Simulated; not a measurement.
# Angle-resolved view of the (100) face of fcc Rh (8-atom slab), part 2 of 3

Wanted: the bands by layer, the work function or ionisation potential, and valence spectra of the (100) face of fcc Rh (8-atom slab).

DFT, PBEsol, plane-wave PAW, default files, scalar-relativistic.

So far, work function, upper face (eV): step 2 (relaxation) 5.22.

## (3) Bands by layer (continued)

A(k,E), total over k along the path and E. Zero: Fermi level.

Values in eV⁻¹, 12 rows by 16 columns, each cell a mean:
```
 7.6  6.2  3.6  6.4  6.4  5.2  6.9  6.3  6.3  6.0  5.7  4.9  6.3  6.4  5.2  6.9
 5.5  8.2  5.3  6.9  7.1  6.0  4.1  4.4  4.6  7.0  4.1  5.9  6.9  7.1  6.0  4.1
 3.4  7.4  7.8  8.2  8.6  5.7  4.0  3.9  5.7  7.2  4.5  5.7  8.4  8.6  5.7  4.0
 2.6  3.1  7.8  5.3  5.0  6.1  5.4  5.4  5.8  3.6  6.8  6.7  5.1  5.0  6.1  5.4
 1.3  2.8  5.7  7.3  6.0 11.4  8.7  7.6  5.5  4.0  6.9  8.0  7.5  6.0 11.4  8.7
 2.3  4.3  5.0  4.8  5.5  6.1 10.4 10.0  5.4  3.0  3.6  7.0  4.9  5.5  6.1 10.4
 2.8  5.6  8.0  3.0  2.5  3.5  3.9  5.1  6.0  5.3  5.6  5.6  3.1  2.5  3.5  3.9
 4.7  7.2  7.9  3.3  2.4  3.3  3.1  3.3  6.7  6.5  6.4  6.2  3.1  2.4  3.3  3.1
 6.4  7.0  4.2  5.4  5.0  5.1  3.4  3.7  6.8  8.3  7.8  5.2  5.5  5.0  5.1  3.4
 6.9  2.1  1.7  4.5  5.3  3.9  4.3  3.8  1.1  1.7  1.0  2.0  4.5  5.3  3.9  4.3
 1.3  0.4  0.7  1.9  2.1  1.5  0.6  0.5  0.3  0.3  0.3  0.7  1.9  2.1  1.5  0.6
 0.3  0.2  0.2  1.6  1.7  0.5  0.2  0.2  0.2  0.2  0.2  0.2  1.5  1.7  0.5  0.2
```
Columns: k along the path (Å⁻¹) from 0 to 6.61 (not evenly spaced); rows upwards: E (eV) from -7.7 to 0.458.

A(k,E), top over k along the path and E. Zero: Fermi level.

Ten even steps from '_' (0.03 eV⁻¹) to '@' (3.03 eV⁻¹), each cell a mean:
```
**##++::----**++##++==####**++++========++==--**++##++==##**
==%%**==--++**++++====++++++++--==++========++++++++==++++++
****%%==--**++==++++++----::==++==##++++==++++++==++==++--::
--==##%%**++**##****==--::------**%%==--==++++####****==--::
..::++%%##++####%%##::--------==**####==--==++####%%##::----
....::##**++++++==++++==::::--==++::****====++++++==++++--::
::::..--**==------==##++======**--::::**##**++------==**====
__..::::++++--======%%%%****++++::..::--++##++========%%%%**
____::::==@@**====##@@@@%%%%##==------====**@@**==++%%@@@@%%
::::::==++==++++++++++##@@@@**==--::..::==++++++++++++++##@@
__..::++--::::--------==**####==--::..::++++::::--------==**
....--++++::::::..::::--::--++==============--::::..::::--::
::--++**@@==........::::....--**++++++****==::........::....
--==++####++::....::::::--::--++**++++++++++--......::::::--
**++++++--++==::::==++--....::==**++++++++==**==::--==++--..
==++++--::--++++++++----------====******==--==++++++++------
++++--....::======------------....::::....::::======--------
++--..____..::----::::::::::..____________..::::----::::::::
::..______....::::....______________________..::::::....____
____________........__________________________........______
____________........__________________________......________
______________....______________________________..__________
```
Columns: k along the path (Å⁻¹) from 0 to 6.61 (not evenly spaced); rows upwards: E (eV) from -7.7 to 0.458.

A(k,E), middle over k along the path and E. Zero: Fermi level.

Ten even steps from '0' (0.05 eV⁻¹) to '9' (5.35 eV⁻¹), each cell a mean:
```
464111233224334543445223332343
245223443334342244213324432343
325323444332222135112333443322
334534555432331134211345544323
233643445622322244322345465222
112565544333113232422344443331
111254233323334321343332333233
012124333354433522344443333544
001126634796445432465475347954
211233455478774432224544554787
012332222344887422114532223358
112553211223445432123342112234
223583111122113333334421111221
124663111111222455434321111112
334544211111112454444432112111
445424322322222566785343223222
555212433432223324422234344322
551011344234333000000113442343
310001122120110000000011221111
000001010100000000000010101000
000000100100000000000001001000
000000101000000000000001010000
```
Columns: k along the path (Å⁻¹) from 0 to 6.61 (not evenly spaced); rows upwards: E (eV) from -7.7 to 0.458.

Peaks of A(k,E) at the labelled points: for each region the eleven nearest the zero at most, each over 6 % of that point's highest, and the highest may be left out; weight and spread sum the levels within three half widths or 0.3 eV, so near peaks share levels. Peaks of the spectral function, the first 40 of 131 rows:

```csv
point,weight on,E (eV),A (1/eV),weight near the peak,rms spread of levels (eV)
"(½,0)",total,-5.58,8.494,8,0.224
"(½,0)",total,-4.92,7.43,4,0.082
"(½,0)",total,-4.12,4.859,2,0
"(½,0)",total,-3,4.595,2,0
"(½,0)",total,-1.78,4.726,2,0
"(½,0)",total,-0.96,5.352,2,0
"(½,0)",total,-0.44,8.588,4,0.052
"(½,0)",total,0.18,6.621,6,0.184
"(½,0)",top,-5.6,2.066,1.747,0.222
"(½,0)",top,-4.86,2.441,1.358,0.081
"(½,0)",top,-4.12,1.187,0.476,0
"(½,0)",top,-3,1.041,0.448,0
"(½,0)",top,-1.78,1.326,0.572,0
"(½,0)",top,-0.96,0.919,0.273,0
"(½,0)",top,-0.46,2.666,1.285,0.052
"(½,0)",top,0.16,2.098,1.537,0.194
"(½,0)",middle,-6.32,2.949,2.664,0.181
"(½,0)",middle,-5.98,4.036,3.123,0.243
"(½,0)",middle,-5.5,3.362,1.528,0.067
"(½,0)",middle,-4.98,2.245,1.008,0.073
"(½,0)",middle,-4.12,1.934,0.823,0
"(½,0)",middle,-3,1.621,0.704,0
"(½,0)",middle,-1.78,1.656,0.695,0
"(½,0)",middle,-0.98,2.478,1.016,0
"(½,0)",middle,-0.44,2.355,1.039,0.052
Γ,total,-5.42,6.544,4,0.201
Γ,total,-4.94,3.273,2,0.19
Γ,total,-4.28,2.891,1,0
Γ,total,-3.7,3.329,2,0.203
Γ,total,-3.1,8.544,6,0.17
Γ,total,-2.86,6.863,6,0.17
Γ,total,-2.32,5.788,3,0.214
Γ,total,-1.68,8.806,5,0.14
Γ,total,-0.9,10.98,8,0.202
Γ,total,-0.02,7.925,5,0.224
Γ,top,-5.42,2.235,1.403,0.193
Γ,top,-4.94,0.786,0.567,0.183
Γ,top,-4.28,0.555,0.168,0
Γ,top,-3.7,0.863,0.66,0.199
Γ,top,-3.12,1.706,1.439,0.197
```

The DOS has structure finer than the step of the table below, so its rows give means over 0.25 eV, whole bins alone (the curve runs from -9.78 to 0.225 eV). Peaks (eV: height): total -5.175: 13.2, -4.075: 11.8, -2.775: 18.0; Rh 4d -5.175: 11.4, -4.075: 11.1, -2.775: 16.9; Rh 5s -5.675: 1.93, -2.775: 0.806; Rh 5p* -4.075: 0.218, -2.775: 0.293, -2.075: 0.271, -1.375: 0.272.

* holds the states left over by the projection beside any projected weight of its own. DOS against E, zero at the Fermi level; means over each step; values in states/eV/cell:

```csv
E (eV),total,Rh 4d,Rh 5s,Rh 5p*
-8.50,0,0,2.5e-6,0
-8.25,0.00445,0,0.00442,2.5e-5
-8.00,0.0833,1.6e-4,0.0826,5.4e-4
-7.75,0.230,9.5e-4,0.227,0.00203
-7.50,0.326,0.00353,0.319,0.00421
-7.25,0.506,0.00998,0.488,0.00814
-7.00,0.579,0.0213,0.547,0.0111
-6.75,0.669,0.0467,0.608,0.0145
-6.50,1.15,0.263,0.864,0.0232
-6.25,2.85,1.70,1.12,0.0332
-6.00,6.40,4.72,1.62,0.0548
-5.75,10.0,8.06,1.89,0.0834
-5.50,12.4,10.5,1.86,0.109
-5.25,13.1,11.3,1.63,0.129
-5.00,12.7,11.2,1.34,0.144
-4.75,11.0,9.99,0.846,0.146
-4.50,9.98,9.09,0.724,0.161
-4.25,10.3,9.66,0.416,0.184
-4.00,10.7,10.0,0.438,0.192
-3.75,9.06,8.44,0.473,0.145
-3.50,9.98,9.26,0.557,0.165
-3.25,11.2,10.4,0.576,0.201
-3.00,15.1,14.1,0.697,0.264
-2.75,16.9,15.9,0.783,0.284
-2.50,13.0,12.1,0.667,0.244
-2.25,11.1,10.4,0.521,0.242
-2.00,11.6,10.8,0.523,0.259
-1.75,11.1,10.4,0.482,0.205
-1.50,11.4,10.7,0.513,0.220
-1.25,12.1,11.2,0.596,0.242
-1.00,12.3,11.6,0.505,0.186
-0.75,11.9,11.3,0.511,0.181
-0.50,11.4,10.7,0.532,0.186
-0.25,11.3,10.6,0.544,0.190
0.00,11.4,10.7,0.544,0.143
```

This run's widths, added to any smearing of the DOS itself: Gaussian 0.1 eV, Lorentzian 0.05 eV plus 0.08 an eV of depth. Table of intensity by binding energy, zero at the Fermi level; values in % of the maximum within 13 eV:

```csv
binding energy (eV),21.2 eV,60 eV,1486.7 eV,5950 eV
-1.0,1.67,1.75,1.65,1.67
-0.5,2.90,3.08,2.86,2.88
0.0,42.3,46.1,41.4,41.2
0.5,81.1,91.0,78.6,77.9
1.0,85.0,91.9,83.2,82.4
1.5,79.0,83.9,77.8,77.4
2.0,79.9,87.9,77.9,77.3
2.5,87.3,90.7,86.5,86.5
3.0,91.4,90.3,91.7,91.9
3.5,67.4,66.0,67.8,68.4
4.0,67.0,67.0,67.0,67.3
4.5,65.2,65.6,65.4,67.0
5.0,68.3,66.1,69.6,73.8
5.5,58.2,52.8,60.8,67.4
6.0,31.8,28.0,34.0,40.6
6.5,10.9,9.77,12.1,16.6
7.0,4.62,4.30,5.31,8.40
7.5,2.67,2.53,3.09,5.05
8.0,1.79,1.70,1.99,2.93
8.5,1.30,1.24,1.39,1.79
9.0,1.00,0.956,1.05,1.27
9.5,0.797,0.764,0.833,0.978
```

Maxima picked by a test of local sharpness, so broad peaks and shoulders can be missing; peaks within 0.45 eV of a curve's cut are left out. Valence peaks, by row:

```csv
photon energy (eV),binding energy (eV),height (% of the maximum within 13 eV),main shell,its share (%)
21.2,5,68.37,Rh 4d,99.9
21.2,4.1,68.02,Rh 4d,99.92
21.2,2.8,100,Rh 4d,99.92
21.2,2.05,79.99,Rh 4d,99.91
21.2,0.9,85.93,Rh 4d,99.93
21.2,0.4,81.44,Rh 4d,99.92
60,4.85,66.78,Rh 4d,99.64
60,4.15,68.6,Rh 4d,99.81
60,2.8,100,Rh 4d,99.85
60,2.05,88.24,Rh 4d,99.86
60,0.9,93.19,Rh 4d,99.85
60,0.45,91.54,Rh 4d,99.84
1487,5.05,69.68,Rh 4d,97.81
1487,4.1,67.94,Rh 4d,98.95
1487,2.8,100,Rh 4d,99.05
1487,0.9,84.03,Rh 4d,99.17
1487,0.4,78.9,Rh 4d,99.08
5950,5.1,74.36,Rh 4d,87.38
5950,4.1,68.23,Rh 4d,93.94
5950,2.8,100,Rh 4d,94.5
5950,0.9,83.05,Rh 4d,95.21
5950,0.4,78.12,Rh 4d,94.7
```

The planar mean, electrostatic potential oscillates, so the rows of the table below give means over windows of 1.9 Å about each position, cut where the curve ends. Its maxima inside the range that stand out by 2 % of the span (Å: eV): 7.4: -4.84, 9.3: -3.37, 11.2: -3.44, 13.1: -3.24, 15.0: -3.44, 16.9: -3.37, 18.8: -4.84. Its minima: 6.6: -21.9, 8.5: -22.3, 10.4: -22.1, 12.1: -22.1, 14.2: -22.1, 15.9: -22.1, 17.8: -22.3, 19.7: -21.9.

From the Fermi level. Table of planar mean, electrostatic potential by z; means over each step:

```csv
z (Å),"planar mean, electrostatic potential (eV)"
0.95,5.23
2.85,5.22
4.75,4.22
6.65,-12.8
8.55,-13.4
10.45,-13.3
12.35,-13.2
14.25,-13.3
16.15,-13.3
18.05,-13.6
19.95,-11.5
21.85,4.80
23.75,5.22
25.65,5.23
```

Shapes are the site's partial DOS without matrix elements, which overweights lines from ligand s bands. Table of intensity, Rh L-beta2 by emission energy less the core level's binding energy, zero at the Fermi level; read off at these points:

emission energy less the core level's binding energy (eV), intensity, Rh L-beta2 (% of the unpolarised maximum) and a bar:
```
    -9.78        7.6 
    -9.47        8.4 
    -9.18        9.5 #
    -8.88       10.7 #
    -8.57       12.2 ##
    -8.28       14.1 ##
    -7.97       16.4 ###
    -7.67       19.3 ####
    -7.38       22.9 #####
    -7.08       27.5 ######
    -6.78       33.1 ########
    -6.47       39.9 ##########
    -6.17       47.4 #############
    -5.88       55.4 ################
    -5.58       63.2 ##################
    -5.28       70.2 ####################
    -4.97       76.2 ######################
    -4.67       81.1 ########################
    -4.38       85.2 #########################
    -3.98       89.9 ###########################
    -3.67       93.1 ############################
    -3.38       96.0 #############################
    -3.08       98.4 #############################
    -2.77       99.7 ##############################
    -2.58      100.0 ##############################
    -2.48       99.9 ##############################
    -2.17       99.1 ##############################
    -1.88       97.3 #############################
    -1.57       94.6 ############################
    -1.27       91.0 ###########################
    -0.97       85.9 #########################
    -0.68       79.2 #######################
    -0.38       70.7 ####################
    -0.07       60.9 #################
     0.03       57.5 ################
     0.23       50.8 ##############
     0.53       41.4 ###########
     0.82       33.4 ########
     1.12       27.1 ######
     1.43       22.2 #####
```

Recipe: projected DOS times atomic cross section and asymmetry factor (unpolarised light, 54.7° from the beam), occupied states only, Fermi edge at 20 K, a Lorentzian width of 0.05 eV growing by 0.08 eV per eV of binding energy, and a resolution of 0.1 eV. Each atom is damped by exp[−depth/(λ cos θ)], θ = 45° from the normal, λ from the universal curve. Curves are cut 10 eV under the photon energy, above any shell that the free atom's threshold puts out of reach, or at the lower edge of the window: 9.8 eV at 21.2 eV, 9.8 eV at 60 eV, 9.8 eV at 1486.7 eV and 9.8 eV at 5950 eV. A star in tables and legends marks shells that hold the states left over by the projection (1.2 % of the filled ones), a stand-in for orbitals that the files don't project on. Matrix elements of the solid and inelastic losses aren't modelled, nor non-dipole terms, which matter above 3 keV.

Share of each shell in the spectrum's area (%), by photon energy:

```csv
shell,21.2 eV,60 eV,1486.7 eV,5950 eV
Rh 5s,0.0,0.2,1.5,8.8
Rh 4d,99.9,99.7,98.4,90.9
```

Cross sections used, in Mb an electron:

```csv
shell,21.2 eV,60 eV,1486.7 eV,5950 eV
Rh 5s,0.015,0.022,2.5e-4,1.8e-5
Rh 4d,3.0,0.83,0.0015,1.7e-5
```

Regions along c: top from 16.9 to 23.7 Å, middle from 10.4 to 15.9 Å.

States with weight above 0.08 nearest the zero at (½,0) of the zone, within the window kept, -7.9 to 0.5 eV (levels that the program groups as degenerate share a row):

```csv
E (eV),"weight, total","weight, top","weight, middle"
-4.98,2.00,0.60,0.73
-4.82,2.00,0.76,0.28
-4.11,2.00,0.48,0.82
-3.00,2.00,0.45,0.70
-1.77,2.00,0.57,0.69
-0.98,2.00,0.27,1.02
-0.50,2.00,0.66,0.48
-0.40,2.00,0.62,0.56
0.15,2.00,0.73,0.35
0.47,2.00,0.38,0.88
```

States with weight above 0.08 nearest the zero at Γ of the zone, within the window kept, -7.9 to 0.5 eV (levels that the program groups as degenerate share a row):

```csv
E (eV),"weight, total","weight, top","weight, middle"
-1.01,1.00,0.16,0.47
-1.00,1.00,0.24,0.38
-0.91,1.00,0.32,0.16
-0.84,2.00,0.39,0.77
-0.67,1.00,0.27,0.45
-0.48,1.00,0.29,0.30
-0.34,1.00,0.18,0.42
-0.04,2.00,0.58,0.77
0.04,1.00,0.12,0.39
0.36,1.00,0.15,0.59
```

States with weight above 0.08 nearest the zero at (0,½) of the zone, within the window kept, -7.9 to 0.5 eV (levels that the program groups as degenerate share a row):

```csv
E (eV),"weight, total","weight, top","weight, middle"
-2.95,2.00,0.60,0.37
-2.79,2.00,0.82,0.26
-2.48,2.00,0.55,0.87
-2.16,2.00,0.61,0.56
-1.88,2.00,0.50,0.64
-1.10,2.00,0.57,0.69
-0.79,2.00,0.29,0.92
-0.15,2.00,0.54,0.80
0.09,2.00,0.49,0.70
0.35,2.00,0.73,0.34
```

States with weight above 0.08 nearest the zero at (½,½) of the zone, within the window kept, -7.9 to 0.5 eV (levels that the program groups as degenerate share a row):

```csv
E (eV),"weight, total","weight, top","weight, middle"
-2.95,2.00,0.60,0.37
-2.79,2.00,0.82,0.26
-2.48,2.00,0.55,0.87
-2.16,2.00,0.61,0.56
-1.88,2.00,0.50,0.64
-1.10,2.00,0.57,0.69
-0.79,2.00,0.29,0.92
-0.15,2.00,0.54,0.80
0.09,2.00,0.49,0.70
0.35,2.00,0.73,0.34
```

The largest force component on a free atom is 0.006 eV/Å, so the atoms are at rest for these settings too. At the Fermi level the DOS is 11.41 states/eV a cell, and on the broadened curves Rh 4d holds 94 % of the total there.

Cost of the run (SCF, states at listed k-points, fields at the nuclei and DOS, PBEsol, Rh, 8 atoms, k-mesh 20×20×1, cutoff 420 eV): 23 s of wall time on 4 threads of Arm Neoverse V2, shared host.

[end of part 2 of 3]

[Logs are printed without paths, hosts, clocks, repeated set-up lines and the standing remarks that a program may print on its own settings, such as how far it seeks lower states.]

[Hosts, paths, dates, database ids (printed as entryN), source tags and the programs' standing remarks are cut or masked in the printed files.]

[Maps of the electrostatic potential energy from the program leave out the sawtooth potential of an applied field or a dipole correction, so their vacuum need not be flat; work functions include it.]
